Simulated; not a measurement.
**Formation energy and levels of the substitutional impurity Se_H in BeH2 (Ibam)**

Charge states of Se_H in BeH2 (Ibam), set against the band edges. Model: a cell of 72 host atoms with 1 H taken out and 1 Se put in.

Program: an electronic-structure code. Level of theory: place-levels on PBEsol runs: charge-transition levels and formation energies with image-charge correction and potential alignment at the atomic sites. Results are calculated unless marked as measured.

Report form: the programs' logs are mostly left out.

### Step 1. Set-up

The cell holds 72 atoms: 24 Be, 47 H and 1 Se. Its edges and angles: a = 11.555 Å, b = 8.530 Å, c = 9.625 Å, α = 78.8°, β = 46.4°, γ = 54.8°. It derives from BeH2 (space group Ibam). Nearest the centre at fractional (0.539, 0.461, 0.280): Se55 at 0.00 Å, Be23 at 1.44 Å, Be14 at 1.44 Å, H70 at 2.33 Å, H66 at 2.33 Å, H43 at 2.34 Å, H41 at 2.34 Å, H35 at 2.38 Å.

The host's dielectric constants go in as inputs: (3.63, 3.74, 3.59) for the electrons alone, (4.37, 5.16, 5.26) with the ions, from a response run on this crystal (DFPT, PBEsol) at that run's own cell.

The cell's shortest repeat is 8.0 Å.

### Step 2. What was run first

A transition level is the Fermi level at which two charge states cost the same, so each charge needs its own total energy, at its own relaxed structure.

Each atom starts 0.05 Å or so off its site in a random direction: a symmetric start keeps its symmetry, and would miss off-centre moves and Jahn–Teller distortions. Forces are taken at one point at (¼, ¼, ¼). The cell holds 1 electron more than the neutral one, with a uniform background that keeps it neutral on the whole.

The sampling was tested on the host first: at the k-points planned (1x1x1 shifted 0.25 0.25 0.25) its energy lies 0.000 eV an atom from the dense-mesh value, under the bound of 0.02 eV set for this test; that bounds the host's error, not the defect's.

One of the inputs; charge, spin and start change from state to state.

File qm1.relax/input.yaml:

```yaml
crystal:
  lattice:
    - [0.0, 8.75735955, 7.53777216]
    - [3.99332615, 0.0, 7.53777216]
    - [3.99332615, 8.75735955, 0.0]
  atoms:
    - { symbol: Be, position: [0.125, 0.625, 0.375] }
    - { symbol: Be, position: [0.375, 0.875, 0.625] }
[... 1 atom line left out ...]
    - { symbol: Be, position: [0.875, 0.375, 0.125] }
[... 1 atom line left out ...]
    - { symbol: Be, position: [0.375, 0.875, 0.125] }
    - { symbol: Be, position: [0.625, 0.125, 0.375] }
[... 4 atom lines left out ...]
    - { symbol: Be, position: [0.77468412, 0.22531588, 0.39340939] }
[... 1 atom line left out ...]
    - { symbol: Be, position: [0.39340939, 0.60659061, 0.27468412] }
[... 6 atom lines left out ...]
    - { symbol: Be, position: [0.22531588, 0.77468412, 0.60659061] }
[... 1 atom line left out ...]
    - { symbol: Be, position: [0.72531588, 0.27468412, 0.10659061] }
[... 2 atom lines left out ...]
    - { symbol: H, position: [0.41190418, 0.24209117, 0.49854513] }
[... 5 atom lines left out ...]
    - { symbol: H, position: [0.75790883, 0.58809582, 0.15254049] }
    - { symbol: H, position: [0.24854513, 0.59745951, 0.66190418] }
[... 1 atom line left out ...]
    - { symbol: H, position: [0.74854513, 0.09745951, 0.16190418] }
[... 3 atom lines left out ...]
    - { symbol: H, position: [0.59745951, 0.24854513, 0.49209117] }
[... 1 atom line left out ...]
    - { symbol: H, position: [0.21958051, 0.78041949, 0.46069034] }
[... 1 atom line left out ...]
    - { symbol: H, position: [0.71958051, 0.28041949, 0.96069034] }
[... 11 atom lines left out ...]
    - { symbol: Se, position: [0.53930966, 0.46069034, 0.28041949] }
[... 2 atom lines left out ...]
    - { symbol: H, position: [0.40254049, 0.75145487, 0.50790883] }
[... 1 atom line left out ...]
    - { symbol: H, position: [0.90254049, 0.25145487, 0.00790883] }
[... 3 atom lines left out ...]
    - { symbol: H, position: [0.75145487, 0.40254049, 0.33809582] }
[... 1 atom line left out ...]
    - { symbol: H, position: [0.49209117, 0.66190418, 0.09745951] }
[... 3 atom lines left out ...]
    - { symbol: H, position: [0.33809582, 0.50790883, 0.25145487] }
[... 1 atom line left out ...]
    - { symbol: H, position: [0.83809582, 0.00790883, 0.75145487] }
  host:
    repeats: [1, 1, 1]
    atoms:
      - { symbol: Be, position: [0.125, 0.625, 0.375] }
      - { symbol: Be, position: [0.375, 0.875, 0.625] }
      # ... 70 more atoms of the perfect host
total_charge: -1
basis:
  ecutwfc: 420
  xc_grid: 2
hamiltonian:
  xc: pbesol
kpoints:
  mp_grid: { grid: [1, 1, 1], shift: [0.25, 0.25, 0.25] }
scf:
  occupations: { method: fixed }
  max_iter: 100
output:
  forces: true
  charged_corrections:
    epsilon: [3.63, 3.74, 3.59]
    static_epsilon: [4.37, 5.16, 5.26]
    defect_position: [0.53931, 0.46069, 0.280419]
relax:
  f_tol: 0.02
  max_steps: 80
  random_displacement: { amplitude: 0.05, seed: 5355 }
checkpoint:
  write: "../qm1.relax.run"
  compress: false
  write_wavefunctions: true
  write_every: 100000
```

Started as:

```bash
$ dft run input.yaml --threads 4 --pin off --max-ram 7536MiB --backend cpu --events-out ev --progress --plain --runs-dir out
```

Defect states can disperse in a cell of this size, so the energy is taken again at a 2×2×2 shifted mesh, on the relaxed structure.

The run of this state that the levels use, under PBEsol:

File qm1.point/input.yaml:

```yaml
crystal:
  checkpoint: "../qm1.relax.run"
  host: checkpoint
total_charge: -1
basis:
  ecutwfc: 420
  xc_grid: 2
hamiltonian:
  xc: pbesol
kpoints:
  mp_grid: { grid: [2, 2, 2], shift: [0.5, 0.5, 0.5] }
scf:
  occupations: { method: fermi_dirac, width: 0.01 }
  max_iter: 100
output:
  forces: true
  eigenvalues: true
  charged_corrections:
    epsilon: [3.63, 3.74, 3.59]
    static_epsilon: [4.37, 5.16, 5.26]
    defect_position: [0.53931, 0.46069, 0.280419]
  eigenstates: { localisation: true }
  populations: true
  band_densities: [{ bands: [v1, v1] }, { bands: [c1, c1] }]
  write_density: true
  write_potential: true
  volumetric_format: npy
  elf: true
checkpoint:
  read: "../qm1.relax.run"
  write: "../qm1.point.run"
  compress: false
  write_wavefunctions: false
  write_every: 100000
```

Relaxations under PBEsol at one point at (¼, ¼, ¼); times on 4 threads of Arm Neoverse N1, shared host:

| charge | moment (μB) | occupations | outcome | steps | largest displacement against the far atoms (Å) | time |
| --- | --- | --- | --- | --- | --- | --- |
| −1 | 0 | fixed | converged | 10 | 0.59 | 47 s |
| 0 | 1 | fixed | converged | 15 | 0.63 | 2.5 min |
| +1 | 0 | fixed | converged | 32 | 1.93 | 2.3 min |

Single points under PBEsol at a 2×2×2 shifted mesh; times on 4 threads of Arm Neoverse N1, shared host:

| charge | moment (μB) | occupations | outcome | time |
| --- | --- | --- | --- | --- |
| −1 | 0 | fermi-dirac | converged | 36 s |
| 0 | 1 | fermi-dirac | converged | 67 s |
| +1 | 0 | fermi-dirac | converged | 28 s |

Distances (Å) from Se55 to the nearest atoms after relaxation with PBEsol:

| charge | moment (μB) | 1. | 2. | 3. | 4. | 5. | 6. |
| --- | --- | --- | --- | --- | --- | --- | --- |
| −1 | 0 | Be 2.09 | Be 2.13 | Be 2.40 | Be 2.41 | Be 2.46 | H 2.51 |
| 0 | 1 | Be 2.12 | Be 2.15 | H 2.39 | H 2.46 | Be 2.51 | Be 2.52 |
| +1 | 0 | H 1.49 | Be 2.20 | Be 2.27 | Be 2.31 | H 2.57 | H 2.70 |

### Step 3. place-levels, PBEsol

A charged cell interacts with its images and the background, and its potential has another zero than the host's. place-levels removes the first by a point-charge model, screened by the static dielectric constant since the ions have relaxed around the charge, and the second by comparing potentials at atoms far from the defect.

The host is a run of the defect-free crystal in the same cutoffs, grids and k-points, so that basis and sampling errors cancel in part in the differences. Its band edges come from a run of the primitive cell that searches the zone for them. Chemical potentials are energies per atom of H (H2 molecule) and Se (trigonal (grey) selenium), run with the same functional and cutoff.

File levels.point.yaml:

```yaml
host:
  run: host.point.run
  levels_from: { run: edges.point.run }
states: [qm1.point.run, q0_M1.point.run, qp1.point.run]
geometry_from:
  qm1.point.run: qm1.relax.run
  q0_M1.point.run: q0_M1.relax.run
  qp1.point.run: qp1.relax.run
  host.point.run: host.relax.run
chemical_potentials:
  H:
    energy: -15.609288
    dataset: "<sha256 of the dataset>"
  Se:
    energy: -5424.207155
    dataset: <sha256 of the dataset>
epsilon: [3.63, 3.74, 3.59]
static_epsilon: [4.37, 5.16, 5.26]
vertical:
  - { from: qm1.point.run, to: qm1.point_neutral.run }
  - { from: qp1.point.run, to: qp1.point_neutral.run }
```

Started as:

```bash
$ dft place-levels levels.point.yaml -- --threads 4 --pin off --max-ram 7536MiB
```

Elapsed: 0.6 s, on 4 threads of Arm Neoverse N1, shared host.

Under PBEsol the gap is 4.83 eV, (+1/0) 3.32, (0/−1) 2.46 eV; the steps are inverted, so the lowest state changes at (+1/−1) 2.89 eV.

Levels between the charges placed, in eV above the valence top:

|  | gap (eV) | (+1/0) | (0/−1) |
| --- | --- | --- | --- |
| PBEsol | 4.83 | 3.32 | 2.46 |

Corrections by state:

| charge | moment (μB) | image terms and alignment (eV) | band filling (eV) | ε used | over the lowest of its charge, as the program ranks them, band filling apart (eV) |
| --- | --- | --- | --- | --- | --- |
| +1 | 0.0 | 0.888 | - | principal values (4.37, 5.16, 5.26) | 0.000 |
| 0 | 1.0 | 0.000 | - | - | 0.000 |
| −1 | 0.0 | -0.176 | - | principal values (4.37, 5.16, 5.26) | 0.000 |

The charged structures listed were also run neutral, and place-levels reads from each pair, by the potential or the spins, how wide the charge is by which they differ; that can be the carrier of either run.

| charge | rms radius (Å) | spread where it is widest against the cell (Å) | wide from (Å) | reading |
| --- | --- | --- | --- | --- |
| +1 | 2.6 | 1.69 | 1.13 | wide |
| −1 | 2.3 | 1.41 | 1.13 | wide |

The neutral runs of these pairs need not share the spin of the lowest neutral state, and very wide values only mean spread over the cell.

From the program's caveats on the states, each cut to its opening words:

- charge +1: it parts from the run at its places by a charge that spreads by about 1.7 Å along one vector (1.1 Å or more is wide), by its potential at epsilon [3.63, 3.74, [...]
- charge +1: the far atoms show a dipole or second moment of the defect's charge, for which the correction takes or leaves out 0.158 eV: further moments aren't read, and [...]
- charge +1: its sublattices stand up to 0.2304 Å off the host's, which by the two runs' forces adds about +0.03 eV to its energy against the host's, and moves the band [...]
- charge 0 (1 μB): the far atoms show a dipole or second moment of the defect's charge, for which the correction takes or leaves out 0.133 eV: further moments aren't read, and [...]
- charge 0 (1 μB): its sublattices stand up to 0.0762 Å off the host's, which by the two runs' forces adds about +0.01 eV to its energy against the host's, and moves the band [...]
- charge −1: it parts from the run at its places by a charge that spreads by about 1.4 Å along one vector (1.1 Å or more is wide), by its potential at epsilon [3.63, 3.74, [...]
- charge −1: its alignment with the host at atomic sites is doubtful: the mean over the far sites moves by -0.1682 eV from their farther parts to their nearer, more than [...]
- charge −1: the far atoms show a dipole or second moment of the defect's charge, for which the correction takes or leaves out 0.749 eV: further moments aren't read, and [...]
- charge −1: its sublattices stand up to 0.0662 Å off the host's, which by the two runs' forces adds about +0.01 eV to its energy against the host's, and moves the band [...]

Chemical potentials of the elements' reference phases, run alike. Formation energies (elemental references), with the Fermi level at the valence top and at the conduction bottom (gap 4.83 eV):

| charge | at valence top (eV) | at conduction bottom (eV) | correction included (eV) |
| --- | --- | --- | --- |
| +1 | -1.09 | 3.74 | 0.89 |
| 0 | 2.23 | 2.23 | 0.00 |
| −1 | 4.69 | -0.14 | -0.18 |

```tsv
Fermi level (eV)	lowest formation energy (eV)
0.00	-1.09
0.44	-0.65
0.88	-0.21
1.32	0.22
1.75	0.66
2.19	1.10
2.63	1.54
3.07	1.62
3.51	1.18
3.95	0.74
4.39	0.30
4.83	-0.14
```

### Step 4. The same at the relaxations' own k-points

The relaxations' own energies give the levels at their sampling, for comparison.

File levels.relax_mesh.yaml:

```yaml
host:
  run: host.relax.run
  levels_from: { run: edges.relax.run }
states: [qm1.relax.run, q0_M1.relax.run, qp1.relax.run]
chemical_potentials:
  H:
    energy: -15.609288
    dataset: "<sha256 of the dataset>"
  Se:
    energy: -5424.207155
    dataset: <sha256 of the dataset>
```

Started as:

```bash
$ dft place-levels levels.relax_mesh.yaml -- --threads 4 --pin off --max-ram 7536MiB
```

The job ended after 0.25 s (4 threads).

Levels between neighbouring charges, in eV above the valence top:

|  | gap (eV) | (+1/0) | (0/−1) |
| --- | --- | --- | --- |
| one point at (¼, ¼, ¼) | 4.83 | 3.44 | 2.39 |
| a 2×2×2 shifted mesh | 4.83 | 3.32 | 2.46 |

Going from one point at (¼, ¼, ¼) to a 2×2×2 shifted mesh moves the levels that carry no band-filling term by up to 0.12 eV and formation energies against the elements by up to 0.06 eV.

### Step 5. place-levels, r2SCAN

r2SCAN on the same structure is run to see how far the result rests on the functional, though not on the errors that semilocal functionals share; the sampling changes too, to one point at (¼, ¼, ¼), so differences hold both changes.

File qm1.r2scan/input.yaml:

```yaml
crystal:
  checkpoint: "../qm1.relax.run"
  host: checkpoint
total_charge: -1
basis:
  ecutwfc: 500
  xc_grid: 2
hamiltonian:
  xc: r2scan
kpoints:
  mp_grid: { grid: [1, 1, 1], shift: [0.25, 0.25, 0.25] }
scf:
  occupations: { method: fermi_dirac, width: 0.01 }
  max_iter: 100
output:
  forces: true
  eigenvalues: true
  charged_corrections:
    epsilon: [3.63, 3.74, 3.59]
    static_epsilon: [4.37, 5.16, 5.26]
    defect_position: [0.53931, 0.46069, 0.280419]
checkpoint:
  write: "../qm1.r2scan.run"
  compress: false
  write_wavefunctions: false
  write_every: 100000
```

Elapsed: 14 s, on 4 threads; peak memory 1.1 GiB.

File levels.r2scan.yaml:

```yaml
host:
  run: host.r2scan.run
  levels_from: { run: edges.r2scan.run }
states: [qm1.r2scan.run, q0_M1.r2scan.run, qp1.r2scan.run]
geometry_from:
  qm1.r2scan.run: qm1.relax.run
  q0_M1.r2scan.run: q0_M1.relax.run
  qp1.r2scan.run: qp1.relax.run
  host.r2scan.run: host.relax.run
chemical_potentials:
  H:
    energy: -15.945667
    dataset: "<sha256 of the dataset>"
  Se:
    energy: -5478.126621
    dataset: <sha256 of the dataset>
```

Started as:

```bash
$ dft place-levels levels.r2scan.yaml -- --threads 4 --pin off --max-ram 7536MiB
```

It took 0.37 s on 4 threads.

Under r2SCAN the gap is 5.58 eV, (+1/0) 3.80, (0/−1) 2.75 eV; the steps are inverted, so the lowest state changes at (+1/−1) 3.27 eV.

### Step 6. Another choice

A choice is tested by changing it alone.

levels.try0.yaml is levels.point.yaml with these lines changed:

```diff
-epsilon: [3.63, 3.74, 3.59]
-static_epsilon: [4.37, 5.16, 5.26]
+epsilon: 4.86
+static_epsilon: 6.53
```

Started as:

```bash
$ dft place-levels levels.try0.yaml -- --threads 4 --pin off --max-ram 7536MiB
```

It took 0.58 s on 4 threads of Arm Neoverse N1, shared host.

The change: single dielectric constants in place of the tensors, a third over their means.

Levels in eV above the valence top; the changed ones are not the defect's:

|  | gap (eV) | (+1/0) | (0/−1) |
| --- | --- | --- | --- |
| changed | 4.83 | 3.42 | 2.38 |
| as set up | 4.83 | 3.32 | 2.46 |

The largest shift is 0.10 eV.

### Step 7. Cost and result

Levels between neighbouring charges, in eV above each run's own valence top:

|  | gap (eV) | (+1/0) | (0/−1) | CPU time a state at this stage (restarts are quicker than cold starts) |
| --- | --- | --- | --- | --- |
| PBEsol, 2×2×2 shifted mesh | 4.83 | 3.32 | 2.46 | 2.8 min |
| r2SCAN on PBEsol structures, (¼, ¼, ¼) | 5.58 | 3.80 | 2.75 | 96 s |

### Step 8. Results

- gap of the host: 4.83 eV (PBEsol)
- level (plus 1/0): 3.32 eV above the valence top, not a change between lowest states
- level (0/minus 1): 2.46 eV above the valence top, not a change between lowest states
- level (plus 1/minus 1): 2.89 eV above the valence top
- lowest of the charges placed, just above the valence top (0.02 eV): +1
- lowest of the charges placed, just below the conduction bottom (0.02 eV): −1
- lowest formation energy at mid-gap of the charges run, elemental references: 1.32 eV

In words: Of the charges placed (−1, 0 and +1), the lowest changes at 2.89 eV (+1/−1) above the valence top, in a gap of 4.83 eV. (+1/−1) passes over charge 0, which lies 0.43 eV above the two there; a lower structure or spin state of it, if missed, would change that. Charges above +1 and below −1 were not placed, so these runs say nothing of levels that involve them. States placed: +1 at 0 μB; 0 at 1 μB; −1 at 0 μB. Other spin states or structures, where not listed, weren't placed. At charge +1 the atom put in ends up to 1.6 Å from its starting place, so the name tells the start alone and the levels can join different sites. Se is taken at its element; compounds, which aren't counted here, bound the chemical potentials and would shift these formation energies. Going from one point at (¼, ¼, ¼) to a 2×2×2 shifted mesh moves the levels that carry no band-filling term by up to 0.12 eV and formation energies against the elements by up to 0.06 eV. The program doubts the alignment of potentials for at least one state, a sign that the cell is small. Keep in mind: the images are only 8.0 Å apart; PBEsol makes the gap too small and tends to spread out bound carriers; force components of up to 0.10 eV/Å remain in a run at the final settings.

[Logs are printed without paths, hosts, clocks, repeated set-up lines and the standing remarks that a program may print on its own settings, such as how far it seeks lower states.]

[Hosts, paths, dates, database ids (printed as entryN), source tags and the programs' standing remarks are cut or masked in the printed files.]

[Where a table of states has a column of steps, it counts the stored structures, which are thinned; the runs took as many ionic steps or more.]

[A defect's name tells the site on which it was built; relaxed atoms can leave that site.]

[For some hosts the program warned that the k-mesh of the response run may be too coarse for force constants and the static dielectric constant; such warnings are not shown here.]
